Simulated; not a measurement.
**CmSe2: how far a computed U hangs on its recipe**

Aim: a Hubbard U for Cm in CmSe2 from linear response, and how it converges.

Method: functionals named at each step; plane waves, U on orthogonalised atomic orbitals unless named otherwise, collinear spin, no spin–orbit coupling.

Report form: the programs' logs are mostly left out.

In doubt: an open 5f shell, unless half filled, can sit in one of many states, so energies may not be the lowest and differences between runs may mislead; warnings of the run leave room for a lower electronic state (in some of the runs), so energies may not be the lowest and differences between runs may mislead.

## 1. Starting point

The structure is tetragonal, space group P4/nmm (No. 129). Conventional cell: a = 4.096 Å, b = 4.096 Å, c = 8.369 Å, α = 90.00°, β = 90.00°, γ = 90.00°. Cm has 9 Se at 3.01 to 3.05 Å nearest. Se has 4 Se at 2.90 Å and 4 Cm at 3.05 Å nearest. Nearest to Se lie 5 Cm at 3.01 Å. Farther neighbours and most contacts between anions are not listed.

For 5f shells spin–orbit coupling is as large as these effects and is left out here, so moments and couplings are those of a spin-only model.

## 2. Choosing the state

The response depends on the magnetic state, so a state is chosen first, with a typed U.

2 starts were run under PBEsol with U = 3.92 eV on Cm f, ortho-atomic projectors; the lowest per atom is taken, and its run is shown. Energies are taken at zero occupation width.

Contents of input.yaml:

```yaml
crystal:
  lattice:
    - [4.096, 0.0, 0.0]
    - [0.0, 4.096, 0.0]
    - [0.0, 0.0, 8.369]
  atoms:
    - { symbol: Cm, position: [0.5, 0.0, 0.27], spin: 7.0 }
    - { symbol: Cm, position: [0.0, 0.5, 0.73], spin: 7.0 }
    - { symbol: Se, position: [0.0, 0.0, 0.0] }
    - { symbol: Se, position: [0.5, 0.5, 0.0] }
    - { symbol: Se, position: [0.5, 0.0, 0.63] }
    - { symbol: Se, position: [0.0, 0.5, 0.37] }
magnetization:
  spin_polarized: true
kpoints:
  mp_grid: { grid: [6, 6, 3] }
hamiltonian:
  xc: pbesol
  hubbard:
    sites: [{ species: Cm, l: f, u_eff: 3.92 }]
    projectors: ortho-atomic
scf:
  occupations: { method: fermi_dirac, width: 0.05 }
output:
  eigenvalues: true
```

Run with:

```
dft run input.yaml --threads 4 --pin off --max-ram 10240MiB --backend cpu --events-out ev --progress --plain --runs-dir out
```

Elapsed: 13 s, on 4 threads of Arm Neoverse V1, shared host; peak memory 0.78 GiB; 47 s of CPU time.

| start | atoms | final state | energy (meV an atom) |
| --- | --- | --- | --- |
| parallel ++ | 6 | ferromagnetic | 0.0 |
| compensated +− | 6 | antiferromagnetic | 2.1 |

Spin moment in the sphere by atom:

| atom | spin moment in the sphere (μB) |
| --- | --- |
| Cm1 | 6.84 |
| Cm2 | 6.84 |
| Se3 | -0.03 |
| Se4 | -0.03 |
| Se5 | -0.06 |
| Se6 | -0.06 |

Spin density of the compensated +− start:

Spin density in the ac plane at fractional y = 0.000, with atoms of Cm and Se within 0.2 Å of it.

Ten even steps from '0' (0.0 e/Å³) to '9' (9.0 e/Å³), each cell a mean:
```
00000000000000
00000000000000
00000000000000
00000000000000
00000000000000
00000000000000
00000000000000
00000000000000
00000000000000
00000000000000
00000000000000
00000000000000
00000000000000
00000000000000
00000000000000
00000012100000
00000268410000
00000279520000
00000134210000
00000001000000
00000000000000
00000000000000
00000000000000
00000000000000
```
Columns run along a (4.1 Å), rows up along c (8.4 Å). Atoms in or near the plane, at fractional coordinates: Cm at (0.50, 0.27), Se at (0.00, 0.00), Se at (0.50, 0.63).

## 3. LDA, q-mesh 2×2×1

U mends what the functional lacks, so it depends on the functional.

Contents of input.yaml:

```yaml
crystal:
  lattice:
    - [4.096, 0.0, 0.0]
    - [0.0, 4.096, 0.0]
    - [0.0, 0.0, 8.369]
  atoms:
    - { symbol: Cm, position: [0.5, 0.0, 0.27], spin: 7.5 }
    - { symbol: Cm, position: [0.0, 0.5, 0.73], spin: 7.5 }
    - { symbol: Se, position: [0.0, 0.0, 0.0] }
    - { symbol: Se, position: [0.5, 0.5, 0.0] }
    - { symbol: Se, position: [0.5, 0.0, 0.63] }
    - { symbol: Se, position: [0.0, 0.5, 0.37] }
magnetization:
  spin_polarized: true
kpoints:
  mp_grid: { grid: [6, 6, 2] }
hamiltonian:
  xc: lda
  hubbard:
    sites: [{ species: Cm, l: f, u_eff: linear-response }]
    projectors: ortho-atomic
    lr: { qmesh: [2, 2, 1] }
scf:
  occupations: { method: fermi_dirac, width: 0.05 }
output:
  eigenvalues: true
```

Elapsed: 2.3 min, on 4 threads; peak memory 1.5 GiB.

Site by site:

| site | electrons | χ₀ (1/eV) | χ (1/eV) | U (eV) |
| --- | --- | --- | --- | --- |
| Cm1 and 1 alike | 7.239 | -0.2267 | -0.1232 | 3.70 |

For Cm1 the on-site elements alone give 1/χ₀ − 1/χ = 3.71 eV, the inverses of the full matrices 3.70 eV, and the program reports 3.70 eV. The state, moments and gap printed next belong to the closing SCF at this U.

This step gave:

| Item | Value |
| --- | --- |
| magnetization | 13.98 μB |
| final state | ferromagnetic |
| largest moment | 6.819 μB |

U on Cm is 3.70 eV.

## 4. PBE, q-mesh 2×2×1, from U = 1.5 eV

The response is now measured on a state that already has a U. Where the value that comes out equals the one put in, U is self-consistent.

input.yaml: that of step 3 with these lines changed.

```diff
@@ -17,5 +17,5 @@
 hamiltonian:
-  xc: lda
+  xc: pbe
   hubbard:
-    sites: [{ species: Cm, l: f, u_eff: linear-response }]
+    sites: [{ species: Cm, l: f, u_eff: linear-response, starting_u: 1.5 }]
     projectors: ortho-atomic
```

Wall time 2.1 min (4 threads); peak memory 1.5 GiB; 8.4 min of CPU time.

Site by site:

| site | electrons | χ₀ (1/eV) | χ (1/eV) | U (eV) |
| --- | --- | --- | --- | --- |
| Cm1 and 1 alike | 7.161 | -0.1111 | -0.08094 | 3.35 |

For Cm1 the on-site elements alone give 1/χ₀ − 1/χ = 3.35 eV, the inverses of the full matrices 3.35 eV, and the program reports 3.35 eV. The state, moments and gap printed next belong to the closing SCF at this U.

Numbers from this step:

```
magnetization  : 13.97 μB
final state    : ferromagnetic
largest moment : 6.833 μB
```

U on Cm is 3.35 eV. No earlier run differs from this one in a single respect, so no shift is read off.

## 5. PBEsol, q-mesh 2×2×1

input.yaml: that of step 4 with these lines changed.

```diff
@@ -17,5 +17,5 @@
 hamiltonian:
-  xc: pbe
+  xc: pbesol
   hubbard:
-    sites: [{ species: Cm, l: f, u_eff: linear-response, starting_u: 1.5 }]
+    sites: [{ species: Cm, l: f, u_eff: linear-response }]
     projectors: ortho-atomic
```

Run time: 2.2 min. Hardware: 4 threads; peak memory 1.5 GiB.

Bare and screened response, and U:

| site | electrons | χ₀ (1/eV) | χ (1/eV) | U (eV) |
| --- | --- | --- | --- | --- |
| Cm1 and 1 alike | 7.225 | -0.1997 | -0.1158 | 3.63 |

For Cm1 the on-site elements alone give 1/χ₀ − 1/χ = 3.63 eV, the inverses of the full matrices 3.62 eV, and the program reports 3.63 eV, after an interpolation towards a dense mesh that it makes on unshifted meshes and on single cells of several shells. The state, moments and gap printed next belong to the closing SCF at this U.

Read from the output:

* magnetization: 13.98 μB
* final state: ferromagnetic
* largest moment: 6.832 μB

U on Cm is 3.63 eV here against 3.70 eV (-2 %) in the run that differs in the functional alone (LDA, q-mesh 2×2×1), at 0.97 times its CPU time.

## 6. PBE, q-mesh 2×2×1, from U = 6 eV

input.yaml: that of step 5 with these lines changed.

```diff
@@ -17,5 +17,5 @@
 hamiltonian:
-  xc: pbesol
+  xc: pbe
   hubbard:
-    sites: [{ species: Cm, l: f, u_eff: linear-response }]
+    sites: [{ species: Cm, l: f, u_eff: linear-response, starting_u: 6.0 }]
     projectors: ortho-atomic
```

Elapsed: 2.1 min, on 4 threads; peak memory 1.5 GiB.

Site by site:

| site | electrons | χ₀ (1/eV) | χ (1/eV) | U (eV) |
| --- | --- | --- | --- | --- |
| Cm1 and 1 alike | 7.066 | -0.02870 | -0.02667 | 2.64 |

For Cm1 the on-site elements alone give 1/χ₀ − 1/χ = 2.64 eV, the inverses of the full matrices 2.64 eV, and the program reports 2.64 eV. The state, moments and gap printed next belong to the closing SCF at this U.

Numbers from this step:

* magnetization: 13.96 μB
* final state: ferromagnetic
* largest moment: 6.814 μB

U on Cm is 2.64 eV here against 3.35 eV (-21 %) in the run that differs in the starting U alone (PBE, q-mesh 2×2×1, from U = 1.5 eV), at 0.97 times its CPU time.

## 7. PBE, q-mesh 2×2×1, from U = 4.5 eV

input.yaml: that of step 6 with these lines changed.

```diff
@@ -19,3 +19,3 @@
   hubbard:
-    sites: [{ species: Cm, l: f, u_eff: linear-response, starting_u: 6.0 }]
+    sites: [{ species: Cm, l: f, u_eff: linear-response, starting_u: 4.5 }]
     projectors: ortho-atomic
```

Elapsed: 2.1 min, on 4 threads; peak memory 1.5 GiB; 8.2 min of CPU time.

Site by site:

| site | electrons | χ₀ (1/eV) | χ (1/eV) | U (eV) |
| --- | --- | --- | --- | --- |
| Cm1 and 1 alike | 7.087 | -0.04286 | -0.03815 | 2.88 |

For Cm1 the on-site elements alone give 1/χ₀ − 1/χ = 2.88 eV, the inverses of the full matrices 2.88 eV, and the program reports 2.88 eV. The state, moments and gap printed next belong to the closing SCF at this U.

Numbers from this step:

```yaml
magnetization: 13.96 μB
final_state: ferromagnetic
largest_moment: 6.821 μB
```

U on Cm is 2.88 eV here against 2.64 eV (+9 %) in the run that differs in the starting U alone (PBE, q-mesh 2×2×1, from U = 6 eV), at 1.0 times its CPU time.

## 8. PBE, q-mesh 2×2×1

A mesh of wavevectors stands for a supercell in which the shifted site is farther from its images.

input.yaml: that of step 7 with these lines changed.

```diff
@@ -19,3 +19,3 @@
   hubbard:
-    sites: [{ species: Cm, l: f, u_eff: linear-response, starting_u: 4.5 }]
+    sites: [{ species: Cm, l: f, u_eff: linear-response }]
     projectors: ortho-atomic
```

Elapsed: 2.3 min, on 4 threads; peak memory 1.5 GiB; 8.8 min of CPU time.

Site by site:

| site | electrons | χ₀ (1/eV) | χ (1/eV) | U (eV) |
| --- | --- | --- | --- | --- |
| Cm1 and 1 alike | 7.224 | -0.1943 | -0.1144 | 3.59 |

For Cm1 the on-site elements alone give 1/χ₀ − 1/χ = 3.60 eV, the inverses of the full matrices 3.59 eV, and the program reports 3.59 eV. The state, moments and gap printed next belong to the closing SCF at this U.

Read from the output:

```yaml
magnetization: 13.98 μB
final_state: ferromagnetic
largest_moment: 6.838 μB
```

U on Cm is 3.59 eV here against 2.88 eV (+25 %) in the run that differs in the starting U alone (PBE, q-mesh 2×2×1, from U = 4.5 eV), at 1.1 times its CPU time.

## 9. r²SCAN, q-mesh 2×2×1

input.yaml: that of step 8 with these lines changed.

```diff
@@ -17,3 +17,3 @@
 hamiltonian:
-  xc: pbe
+  xc: r2scan
   hubbard:
```

The job ended after 0.02 s (4 threads; peak memory 0.031 GiB).

The input was rejected at the start.

The program's message: “Error: hamiltonian.hubbard.lr.qmesh with hamiltonian.xc: <meta-GGA that reads τ> with magnetization.spin_polarized: true — the response kernel under a τ-dependent (meta-GGA) functional is the unpolari …”

## 10. PBE, q-mesh 2×2×1, from U = 3 eV

input.yaml: that of step 9 with these lines changed.

```diff
@@ -17,5 +17,5 @@
 hamiltonian:
-  xc: r2scan
+  xc: pbe
   hubbard:
-    sites: [{ species: Cm, l: f, u_eff: linear-response }]
+    sites: [{ species: Cm, l: f, u_eff: linear-response, starting_u: 3.0 }]
     projectors: ortho-atomic
```

Run time: 2.2 min. Hardware: 4 threads; peak memory 1.5 GiB.

Site by site:

| site | electrons | χ₀ (1/eV) | χ (1/eV) | U (eV) |
| --- | --- | --- | --- | --- |
| Cm1 and 1 alike | 7.117 | -0.06718 | -0.05555 | 3.11 |

For Cm1 the on-site elements alone give 1/χ₀ − 1/χ = 3.12 eV, the inverses of the full matrices 3.11 eV, and the program reports 3.11 eV. The state, moments and gap printed next belong to the closing SCF at this U.

Numbers from this step:

- magnetization: 13.97 μB
- final state: ferromagnetic
- largest moment: 6.827 μB

U on Cm is 3.11 eV here against 3.59 eV (-13 %) in the run that differs in the starting U alone (PBE, q-mesh 2×2×1), at 0.95 times its CPU time.

## 11. All values together

| run | k-mesh | state of the response | U(Cm) (eV) | largest moment at that U (μB) | CPU time |
| --- | --- | --- | --- | --- | --- |
| LDA, q-mesh 2×2×1 | 6×6×2 | chosen order | 3.70 | 6.82 | 9 min |
| PBE, q-mesh 2×2×1, from U = 1.5 eV | 6×6×2 | chosen order | 3.35 | 6.83 | 8.4 min |
| PBEsol, q-mesh 2×2×1 | 6×6×2 | chosen order | 3.63 | 6.83 | 8.7 min |
| PBE, q-mesh 2×2×1, from U = 6 eV | 6×6×2 | chosen order | 2.64 | 6.81 | 8.2 min |
| PBE, q-mesh 2×2×1, from U = 4.5 eV | 6×6×2 | chosen order | 2.88 | 6.82 | 8.2 min |
| PBE, q-mesh 2×2×1 | 6×6×2 | chosen order | 3.59 | 6.84 | 8.8 min |
| PBE, q-mesh 2×2×1, from U = 3 eV | 6×6×2 | chosen order | 3.11 | 6.83 | 8.4 min |

## 12. Summary of results

```
range of U(Cm) over these recipes : 2.64 to 3.70 eV
```

What this shows: Linear response puts U for Cm in CmSe2 at 3.6 eV (PBE, q-mesh 2×2×1), and the recipes tried spread from 2.6 to 3.7 eV. U out against U in: 3.35 at 1.5, 3.11 at 3, 2.88 at 4.5 and 2.64 at 6 eV; the two meet near 3.1 eV. The magnetic states on which the responses were measured: chosen order; 2 starts finished among the 2 run to choose the order. For 5f shells spin–orbit coupling is as large as these effects and is left out here, so moments and couplings are those of a spin-only model.

1 further run of the session is left out of this account and of its counts and ranges: runs hit by known faults of a program or its files, repeats, responses too ill-conditioned to give a U, cells squeezed past sense, harmless faults, or fits whose shells could not be counted again from the structure.

[Logs and program files are shortened in this print: banners, set-up blocks, solver, clock and traceback lines can be left out without a mark of their own.]

[Logs are printed without paths, hosts, clocks, repeated set-up lines and the standing remarks that a program may print on its own settings, such as how far it seeks lower states.]

[Hosts, paths, dates, database ids (printed as entryN), source tags and the programs' standing remarks are cut or masked in the printed files.]

[Where a cell is said to come from a database of computed structures, the database is the Materials Project.]
